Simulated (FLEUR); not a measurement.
# Collinear magnetic orders of VS2 with FLEUR, part 2 of 4

Wanted: the moments of VS2 and the energy of each order that was tried.

FLEUR MaX-R8.1; PBEsol; all-electron FLAPW, Dirac cores, scalar-relativistic bands.

So far, largest spin moment in the muffin-tin sphere (μB): step 2 (run 1 (ferro +)) 0.628.

**3. Start 2: antiferro q=(0,1/2,1/2) +-**

An opposed order shows whether neighbours prefer unlike signs.

The cell is doubled to 6 atoms to hold this order. Its mesh is not equivalent to the first one. The k list default-1 (kpts.xml, not shown) is a Γ-centred 8×4×4 mesh.

Input file inp.xml:

```
<?xml version="1.0" encoding="UTF-8" standalone="no"?>
<fleurInput fleurInputVersion="0.39">
   <comment>
      VS2
   </comment>
   <calculationSetup>
      <cutoffs Kmax="4.36" Gmax="13.1" GmaxXC="13.1" numbands="0"/>
      <scfLoop itmax="90" minDistance="0.00002" maxIterBroyd="15" imix="Anderson" alpha="0.05" precondParam="0.0" spinf="2.0" sdNocoIR="T"/>
      <coreElectrons ctail="T" frcor="F" kcrel="0" coretail_lmax="0"/>
      <xcFunctional name="PBEs" relativisticCorrections="F"/>
      <magnetism jspins="2"/>
      <soc l_soc="F" theta="0.0" phi="0.0" spav="F"/>
      <expertModes spex="0" secvar="F"/>
      <geometryOptimization l_f="F" forcealpha="1.0" forcemix="BFGS" epsdisp="0.00001" epsforce="0.00001"/>
      <ldaU l_linMix="F" mixParam="0.05" spinf="1.0"/>
   </calculationSetup>
   <cell>
      <bzIntegration valenceElectrons="50.0" mode="hist" fermiSmearingEnergy="0.00183747">
         <kPointListSelection listName="default-1"/>
         <xi:include xmlns:xi="http://www.w3.org/2001/XInclude" href="kpts.xml"> </xi:include>
      </bzIntegration>
      <xi:include xmlns:xi="http://www.w3.org/2001/XInclude" href="sym.xml"> </xi:include>
      <bulkLattice scale="1.0">
         <bravaisMatrix>
            <row-1>    6.1787717991029520     0.0000000000566918     0.0000000000000000</row-1>
            <row-2>   -6.1787717992163351    10.7019466844177060    -0.0000000000188973</row-2>
            <row-3>   -3.0893858996081676     5.3509733422183015    11.2118807228957618</row-3>
         </bravaisMatrix>
      </bulkLattice>
   </cell>
   <atomSpecies>
      <species name="Vanadium (2.001" element="V" atomicNumber="23">
         <mtSphere radius="2.63" gridPoints="869" logIncrement="0.014"/>
         <atomicCutoffs lmax="10" lnonsphr="8"/>
         <electronConfig flipSpins="F">
            <coreConfig>(1s1/2) (2s1/2) (2p1/2) (2p3/2)</coreConfig>
            <valenceConfig>(3s1/2) (3p1/2) (3p3/2) (4s1/2) (3d3/2) (3d5/2)</valenceConfig>
            <stateOccupation state="(3d3/2)" spinUp="0.7005" spinDown="0.4995"/>
            <stateOccupation state="(3d5/2)" spinUp="1.8" spinDown="0.0"/>
         </electronConfig>
         <energyParameters s="4" p="4" d="3" f="4"/>
         <lo type="SCLO" l="0" n="3" eDeriv="0"/>
         <lo type="SCLO" l="1" n="3" eDeriv="0"/>
      </species>
      <species name="Vanadium (-2.001" element="V" atomicNumber="23">
         <mtSphere radius="2.63" gridPoints="869" logIncrement="0.014"/>
         <atomicCutoffs lmax="10" lnonsphr="8"/>
         <electronConfig flipSpins="F">
            <coreConfig>(1s1/2) (2s1/2) (2p1/2) (2p3/2)</coreConfig>
            <valenceConfig>(3s1/2) (3p1/2) (3p3/2) (4s1/2) (3d3/2) (3d5/2)</valenceConfig>
            <stateOccupation state="(3d3/2)" spinUp="0.4995" spinDown="0.7005"/>
            <stateOccupation state="(3d5/2)" spinUp="0.0" spinDown="1.8"/>
         </electronConfig>
         <energyParameters s="4" p="4" d="3" f="4"/>
         <lo type="SCLO" l="0" n="3" eDeriv="0"/>
         <lo type="SCLO" l="1" n="3" eDeriv="0"/>
      </species>
      <species name="Sulfur (S)" element="S" atomicNumber="16">
         <mtSphere radius="1.72" gridPoints="569" logIncrement="0.02"/>
         <atomicCutoffs lmax="6" lnonsphr="4"/>
         <electronConfig flipSpins="F">
            <coreConfig>(1s1/2) (2s1/2) (2p1/2) (2p3/2)</coreConfig>
            <valenceConfig>(3s1/2) (3p1/2) (3p3/2)</valenceConfig>
            <stateOccupation state="(3p1/2)" spinUp="0.666667" spinDown="0.666667"/>
            <stateOccupation state="(3p3/2)" spinUp="1.333333" spinDown="1.333333"/>
         </electronConfig>
         <energyParameters s="3" p="3" d="3" f="4"/>
      </species>
   </atomSpecies>
   <atomGroups>
      <atomGroup species="Vanadium (2.001">
         <relPos label="                   1">.0000000000 .0000000000 .0000000000</relPos>
         <force calculate="T" relaxXYZ="TTT"/>
      </atomGroup>
      <atomGroup species="Vanadium (-2.001">
         <relPos label="                   2">.0000000000 1.000/2.000 .0000000000</relPos>
         <force calculate="T" relaxXYZ="TTT"/>
      </atomGroup>
      <atomGroup species="Sulfur (S)">
         <relPos label="                   3">-1.000/3.000 -.2136450000 -.2393766700</relPos>
         <relPos label="                   5">1.000/3.000 .2136450000 .2393766700</relPos>
         <force calculate="T" relaxXYZ="TTT"/>
      </atomGroup>
      <atomGroup species="Sulfur (S)">
         <relPos label="                   4">-1.000/3.000 .2863550000 -.2393766700</relPos>
         <relPos label="                   6">1.000/3.000 -.2863550000 .2393766700</relPos>
         <force calculate="T" relaxXYZ="TTT"/>
      </atomGroup>
   </atomGroups>
   <output dos="F" band="F" slice="F">
      <bandDOS minEnergy="-.5*Htr" maxEnergy="0.5*Htr" sigma="0.015" storeEVData="T"/>
      <plotting iplot="0" polar="F">
         <plot TwoD="T" vec1="  1.0  0.0  0.0" vec2="  0.0  1.0  0.0" vec3="  0.0  0.0  1.0" zero="  0.0  0.0  0.0" file="plot"/>
      </plotting>
      <moessbauerParams electricFieldGradient="F" isomerShift="F" coreHyperfine="F" valenceHyperfine="F"/>
   </output>
</fleurInput>
```

Input file crystal.txt:

```
VS2
&input film=F cartesian=F /
3.26966522750  0.00000000003  0.00000000000
-3.26966522756  5.66322629777  -0.00000000001
-1.63483261378  2.83161314889  5.93307177000
1.8897261246
1.0 1.0 1.0

6
23 0.00000000000  0.00000000000  0.00000000000 : 2.001
23 0.00000000000  0.50000000000  0.00000000000 : -2.001
16 0.66666666500  0.78635500000  0.76062333000
16 0.66666666500  0.28635500000  0.76062333000
16 0.33333333500  0.21364500000  0.23937667000
16 0.33333333500  0.71364500000  0.23937667000

&kpt div1=8 div2=4 div3=4 gamma=T /
```

Run with:

```
$ OMP_NUM_THREADS=1 inpgen -f crystal.txt > inpgen.log  # inp.xml is then edited as shown
$ OMP_NUM_THREADS=1 mpirun -n 4 fleur_MPI > fleur.log
```

What it wrote:

```text
[banner, memory and clock lines left out]
Welcome to FLEUR        (www.flapw.de)
      MaX-Release 8.1          (www.max-centre.eu)

 ========== k-point set info ==========
 Selected k-point list: default-1
 k-point list type: mesh
 8 x 4 x 4
 Number of k points: 68

 [... set-up left out ...]
 Iteration:     1   Distance:      12.09362984 me/bohr^3
 Iteration:     2   Distance:      10.55173494 me/bohr^3
 Iteration:     3   Distance:       6.58756539 me/bohr^3
 Iteration:     4   Distance:       8.98037658 me/bohr^3
 Iteration:     5   Distance:       4.97780185 me/bohr^3
 Iteration:     6   Distance:       5.56660080 me/bohr^3
 Iteration:     7   Distance:       2.31545214 me/bohr^3
 Iteration:     8   Distance:       2.02115079 me/bohr^3
[... lines left out ...]
 Iteration:    15   Distance:       0.24717214 me/bohr^3
 Iteration:    16   Distance:       0.24712826 me/bohr^3
 Iteration:    17   Distance:       0.24474721 me/bohr^3
 Iteration:    18   Distance:       0.17598362 me/bohr^3
 Iteration:    19   Distance:       0.11936488 me/bohr^3
 Iteration:    20   Distance:       0.11073847 me/bohr^3

--- out.xml (last complete iteration) ---
<iteration numberForCurrentRun="   20" overallNumber="   20">
         [... left out ...]
         <bandgap value="0.0092302801" units="eV"/>
         <sumValenceSingleParticleEnergies value="-21.3285776526" units="Htr"/>
         <FermiEnergy value="0.2368212387" units="Htr"/>
         [... left out ...]
         <magneticMomentsInMTSpheres units="muBohr">
            <globalMagMoment atomType="1" vec="0.00000   0.00000   0.06032"/>
            <globalMagMoment atomType="2" vec="0.00000   0.00000  -0.06032"/>
            <globalMagMoment atomType="3" vec="0.00000   0.00000   0.00101"/>
            <globalMagMoment atomType="4" vec="0.00000   0.00000  -0.00101"/>
         </magneticMomentsInMTSpheres>
         [... left out ...]
         <totalEnergy value="    -3491.1147954344" units="Htr">
            <sumOfEigenvalues value="    -1998.2768994082">
               <coreElectrons value="-1976.9483217556"/>
               <valenceElectrons value="-21.3285776526"/>
            </sumOfEigenvalues>
         [... left out ...]
            <freeEnergy value="-3491.1168383424"/>
            <extrapolationTo0K value="-3491.1158168884"/>
         </totalEnergy>
         <densityConvergence units="me/bohr^3">
            <chargeDensity spin="1" distance="0.0677542091"/>
            <chargeDensity spin="2" distance="0.0677559037"/>
            <overallChargeDensity distance="0.0781023850"/>
            <spinDensity distance="0.1107384672"/>
         </densityConvergence>
      </iteration>
```

Elapsed: 7.2 min, on 4 MPI ranks of Arm Neoverse V1, shared host; peak memory 0.77 GiB.

The run was cut off at its time limit.

After 20 cycles the density distance stands at 0.11 me/bohr³, still falling.

**4. Run 3 (antiferro q=(0,0,1/2) +-)**

Another pattern of signs weighs the neighbour shells otherwise.

The cell is doubled to 6 atoms to hold this order. The mesh is halved along the doubled vector, so that both cells sample the same points. The k list default-1 (kpts.xml, not shown) is a Γ-centred 8×8×2 mesh.

Changes to inp.xml since step 3:

```diff
@@ -24,5 +24,5 @@
          <bravaisMatrix>
-            <row-1>    6.1787717991029520     0.0000000000566918     0.0000000000000000</row-1>
-            <row-2>   -6.1787717992163351    10.7019466844177060    -0.0000000000188973</row-2>
-            <row-3>   -3.0893858996081676     5.3509733422183015    11.2118807228957618</row-3>
+            <row-1>    6.1787717991218489     0.0000000000377945     0.0000000000000000</row-1>
+            <row-2>   -3.0893858995892707     5.3509733421994046     0.0000000000000000</row-2>
+            <row-3>    0.0000000000000000     0.0000000000000000    22.4237614457915235</row-3>
          </bravaisMatrix>
@@ -75,3 +75,3 @@
       <atomGroup species="Vanadium (-2.001">
-         <relPos label="                   2">.0000000000 1.000/2.000 .0000000000</relPos>
+         <relPos label="                   2">.0000000000 .0000000000 1.000/2.000</relPos>
          <force calculate="T" relaxXYZ="TTT"/>
@@ -79,4 +79,4 @@
       <atomGroup species="Sulfur (S)">
-         <relPos label="                   3">-1.000/3.000 -.2136450000 -.2393766700</relPos>
-         <relPos label="                   5">1.000/3.000 .2136450000 .2393766700</relPos>
+         <relPos label="                   3">-1.000/3.000 1.000/3.000 .3803116650</relPos>
+         <relPos label="                   6">1.000/3.000 -1.000/3.000 -.3803116650</relPos>
          <force calculate="T" relaxXYZ="TTT"/>
@@ -84,4 +84,4 @@
       <atomGroup species="Sulfur (S)">
-         <relPos label="                   4">-1.000/3.000 .2863550000 -.2393766700</relPos>
-         <relPos label="                   6">1.000/3.000 -.2863550000 .2393766700</relPos>
+         <relPos label="                   4">-1.000/3.000 1.000/3.000 -.1196883350</relPos>
+         <relPos label="                   5">1.000/3.000 -1.000/3.000 .1196883350</relPos>
          <force calculate="T" relaxXYZ="TTT"/>
```

Input file crystal.txt:

```
VS2
&input film=F cartesian=F /
3.26966522751  0.00000000002  0.00000000000
-1.63483261377  2.83161314888  0.00000000000
0.00000000000  0.00000000000  11.86614354000
1.8897261246
1.0 1.0 1.0

6
23 0.00000000000  0.00000000000  0.00000000000 : 2.001
23 0.00000000000  0.00000000000  0.50000000000 : -2.001
16 0.66666666667  0.33333333333  0.38031166500
16 0.66666666667  0.33333333333  0.88031166500
16 0.33333333333  0.66666666667  0.11968833500
16 0.33333333333  0.66666666667  0.61968833500

&kpt div1=8 div2=8 div3=2 gamma=T /
```

What it wrote:

```text
[banner, memory and clock lines left out]
Welcome to FLEUR        (www.flapw.de)
      MaX-Release 8.1          (www.max-centre.eu)

 ========== k-point set info ==========
 Selected k-point list: default-1
 k-point list type: mesh
 8 x 8 x 2
 Number of k points: 20

 [... set-up left out ...]
 Iteration:     1   Distance:      12.05491538 me/bohr^3
 Iteration:     2   Distance:      10.08989355 me/bohr^3
 Iteration:     3   Distance:       6.19767069 me/bohr^3
 Iteration:     4   Distance:       8.56595236 me/bohr^3
 Iteration:     5   Distance:       4.09932698 me/bohr^3
[...]
<sumOfEigenvalues value="    -1998.2150738939">
               <coreElectrons value="-1976.8946459317"/>
               <valenceElectrons value="-21.3204279621"/>
            </sumOfEigenvalues>
         [... left out ...]
            <freeEnergy value="-3491.1180737444"/>
            <extrapolationTo0K value="-3491.1177138993"/>
         </totalEnergy>
         <densityConvergence units="me/bohr^3">
            <chargeDensity spin="1" distance="0.0000099908"/>
            <chargeDensity spin="2" distance="0.0000059203"/>
            <overallChargeDensity distance="0.0000128981"/>
            <spinDensity distance="0.0000101670"/>
         </densityConvergence>
      </iteration>
```

Wall time 3.5 min (4 MPI ranks); peak memory 0.5 GiB; 14 min of CPU time.

Spin moment in the muffin-tin sphere by atom:

| atom | spin moment in the muffin-tin sphere (μB) |
| --- | --- |
| V1 | 0.580 |
| V2 | -0.580 |
| S3 | 0.017 |
| S4 | -0.017 |
| S5 | -0.017 |
| S6 | 0.017 |

Read from the output:

```yaml
free_energy: -94998.1623 eV
program_s_band_gap_on_this_mesh_in_a_metal_only_a_level_spacing: 0.03251 eV
magnetization: 0 μB
final_state: antiferromagnetic
```

It lies 3.47 meV a seeded atom under the first start, and its largest moment is 0.580 μB against 0.628 μB.

**5. Start 4: antiferro q=(0,1/2,0) +-**

Another pattern of signs weighs the neighbour shells otherwise.

The cell is doubled to 6 atoms to hold this order. The mesh is halved along the doubled vector, so that both cells sample the same points. The k list default-1 (kpts.xml, not shown) is a Γ-centred 8×4×4 mesh.

Changes to inp.xml since step 4:

```diff
@@ -24,5 +24,5 @@
          <bravaisMatrix>
-            <row-1>    6.1787717991218489     0.0000000000377945     0.0000000000000000</row-1>
-            <row-2>   -3.0893858995892707     5.3509733421994046     0.0000000000000000</row-2>
-            <row-3>    0.0000000000000000     0.0000000000000000    22.4237614457915235</row-3>
+            <row-1>    6.1787717991029520     0.0000000000566918     0.0000000000000000</row-1>
+            <row-2>   -6.1787717992163351    10.7019466844177060     0.0000000000000000</row-2>
+            <row-3>    0.0000000000000000     0.0000000000000000    11.2118807228957618</row-3>
          </bravaisMatrix>
@@ -75,3 +75,3 @@
       <atomGroup species="Vanadium (-2.001">
-         <relPos label="                   2">.0000000000 .0000000000 1.000/2.000</relPos>
+         <relPos label="                   2">.0000000000 1.000/2.000 .0000000000</relPos>
          <force calculate="T" relaxXYZ="TTT"/>
@@ -79,4 +79,4 @@
       <atomGroup species="Sulfur (S)">
-         <relPos label="                   3">-1.000/3.000 1.000/3.000 .3803116650</relPos>
-         <relPos label="                   6">1.000/3.000 -1.000/3.000 -.3803116650</relPos>
+         <relPos label="                   3">-1.000/3.000 1.000/6.000 -.2393766700</relPos>
+         <relPos label="                   6">1.000/3.000 -1.000/6.000 .2393766700</relPos>
          <force calculate="T" relaxXYZ="TTT"/>
@@ -84,4 +84,4 @@
       <atomGroup species="Sulfur (S)">
-         <relPos label="                   4">-1.000/3.000 1.000/3.000 -.1196883350</relPos>
-         <relPos label="                   5">1.000/3.000 -1.000/3.000 .1196883350</relPos>
+         <relPos label="                   4">-1.000/3.000 -1.000/3.000 -.2393766700</relPos>
+         <relPos label="                   5">1.000/3.000 1.000/3.000 .2393766700</relPos>
          <force calculate="T" relaxXYZ="TTT"/>
```

Input file crystal.txt:

```
VS2
&input film=F cartesian=F /
3.26966522750  0.00000000003  0.00000000000
-3.26966522756  5.66322629777  0.00000000000
0.00000000000  0.00000000000  5.93307177000
1.8897261246
1.0 1.0 1.0

6
23 0.00000000000  0.00000000000  0.00000000000 : 2.001
23 0.00000000000  0.50000000000  0.00000000000 : -2.001
16 0.66666666500  0.16666666500  0.76062333000
16 0.66666666500  0.66666666500  0.76062333000
16 0.33333333500  0.33333333500  0.23937667000
16 0.33333333500  0.83333333500  0.23937667000

&kpt div1=8 div2=4 div3=4 gamma=T /
```

What it wrote:

```text
[banner, memory and clock lines left out]
Welcome to FLEUR        (www.flapw.de)
      MaX-Release 8.1          (www.max-centre.eu)

 ========== k-point set info ==========
 Selected k-point list: default-1
 k-point list type: mesh
 8 x 4 x 4
 Number of k points: 68

 [... set-up left out ...]
 Iteration:     1   Distance:      12.08742215 me/bohr^3
 Iteration:     2   Distance:      10.52754385 me/bohr^3
 Iteration:     3   Distance:       6.59095608 me/bohr^3
 Iteration:     4   Distance:       8.21714120 me/bohr^3
 Iteration:     5   Distance:       4.65787199 me/bohr^3
[...]
<sumOfEigenvalues value="    -1998.2742135654">
               <coreElectrons value="-1976.9436536591"/>
               <valenceElectrons value="-21.3305599063"/>
            </sumOfEigenvalues>
         [... left out ...]
            <freeEnergy value="-3491.1168396970"/>
            <extrapolationTo0K value="-3491.1158571089"/>
         </totalEnergy>
         <densityConvergence units="me/bohr^3">
            <chargeDensity spin="1" distance="0.0086814410"/>
            <chargeDensity spin="2" distance="0.0087204817"/>
            <overallChargeDensity distance="0.0042378462"/>
            <spinDensity distance="0.0168780656"/>
         </densityConvergence>
      </iteration>
```

Elapsed: 10 min, on 4 MPI ranks; peak memory 0.77 GiB.

The run was cut off at its time limit.

After 30 cycles the density distance stands at 0.017 me/bohr³, above the threshold of 2e-05.

(Continued in part 3 of 4.)

[Logs and program files are shortened in this print: banners, set-up blocks, solver, clock and traceback lines can be left out without a mark of their own.]

[Logs are printed without paths, hosts, clocks, repeated set-up lines and the standing remarks that a program may print on its own settings, such as how far it seeks lower states.]

[Hosts, paths, dates, database ids (printed as entryN), source tags and the programs' standing remarks are cut or masked in the printed files.]

[Where a cell is said to come from a database of computed structures, the database is the Materials Project.]
